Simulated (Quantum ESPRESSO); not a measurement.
```
Optical response of SrCl2
1.0
     0.00000    3.48835    3.48835
     3.48835    0.00000    3.48835
     3.48835    3.48835    0.00000
Sr Cl
1 2
Direct
  0.00000 0.00000 0.00000
  0.75000 0.75000 0.75000
  0.25000 0.25000 0.25000
# method: DFT, PBE, plane waves with norm-conserving potentials (PseudoDojo), scalar-relativistic, independent-particle optical response without local fields and without the non-local commutator (and 2 further levels or steps)
# program: Quantum ESPRESSO 7.5
# settings of one run: response mesh 8×8×8, line width 0.3 eV, cutoff 70 Ry
# cost: 4 runs, 9.2 min in all on 4 MPI ranks of Arm Neoverse V2, shared host (the runs of this entry)
# notes: Excitons and phonon-assisted transitions are missing, and so are local fields; PBE gaps are as a rule too small, which pulls the onset down and ε∞ up. epsilon.x leaves out the commutator of the non-local potential, so its intensities are off, as a rule too high.
# electronic dielectric constant ε∞, mean over x, y and z (by symmetry where fewer were run) (independent particles): 3.64
# main peak of Im epsilon, first axis: 7.62 eV
# centre of weight of the strongest loss peak in the window, first axis: 17.9 eV
```

[Machine, clock, banner and «Message from routine» lines are left out of the logs.]

[Logs are printed without paths, hosts, clocks, repeated set-up lines and the standing remarks that a program may print on its own settings, such as how far it seeks lower states.]

[Hosts, paths, dates, database ids (printed as entryN), source tags and the programs' standing remarks are cut or masked in the printed files.]
